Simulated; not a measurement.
System: SnS2 (I-42d).

```xyz
6
Lattice="-2.9632 2.9632 4.9111 2.9632 -2.9632 4.9111 2.9632 2.9632 -4.9111" Properties=species:S:1:pos:R:3 pbc="T T T"
Sn    0.0000    2.9632    2.4556
Sn    0.0000    0.0000    0.0000
S     1.5128    1.4816    6.1389
S     4.4449    1.4504   -1.2278
S     1.4504    1.4816    1.2278
S    -1.4816    1.5128    3.6833
```

The cell and positions are those that the Materials Project relaxed with its own functionals (PBE, PBE+U or r2SCAN), kept fixed. This is not the form that SnS2 usually takes at ambient conditions.

Gaps computed with an electronic-structure code without a self-energy: LDA 1.71 eV and HSE06 2.97 eV.

**Question.** Estimate the G0W0@LDA gap with 4×4×4 mesh, 1025 empty bands, screening to 190 eV, PAW set soft_1 files.

About 2.95 eV: on its mesh the run moves the gap from 1.71 eV by +1.24 eV. Among the scalar-relativistic levels given, HSE06 is nearest (+0.02 eV). Bands and cutoff are finite, so the gap is not at the basis limit. The miss can reach some tenths of an eV and take either sign; the mesh is an error of its own. The many-body steps are scalar-relativistic: spin-orbit coupling is not in them.

Measured cost of the runs behind these results (SnS2, 6 atoms, cutoff 420 eV), all on 1 × NVIDIA H100 80GB HBM3 (shared by up to 6 runs) with 2 threads of AMD EPYC 7R13 (Zen 3), shared host:

| run | level | k-mesh | empty bands | screening cutoff | frequencies | wall time |
| --- | --- | --- | --- | --- | --- | --- |
| SCF and bands | LDA | 6×6×6 | – | – | – | 12 s |
| G0W0 | LDA | 4×4×4 | 1025 | 190 eV | contour deformation | 3.4 min |
| SCF and bands | HSE06 | 4×4×4 | – | – | – | 41 s |

[Paths, hosts, dates, memory and timing lines, banners, echoed tables and standing remarks are left out of the program output.]

[Logs are printed without paths, hosts, clocks, repeated set-up lines and the standing remarks that a program may print on its own settings, such as how far it seeks lower states.]

[Runs of the session that timed out or met a known fault of the program may be left out.]

[Cells called generated may have been cut or substituted from an entry of the Crystallography Open Database or the Materials Project.]

[Hosts, paths, dates, database ids (printed as entryN), source tags and the programs' standing remarks are cut or masked in the printed files.]
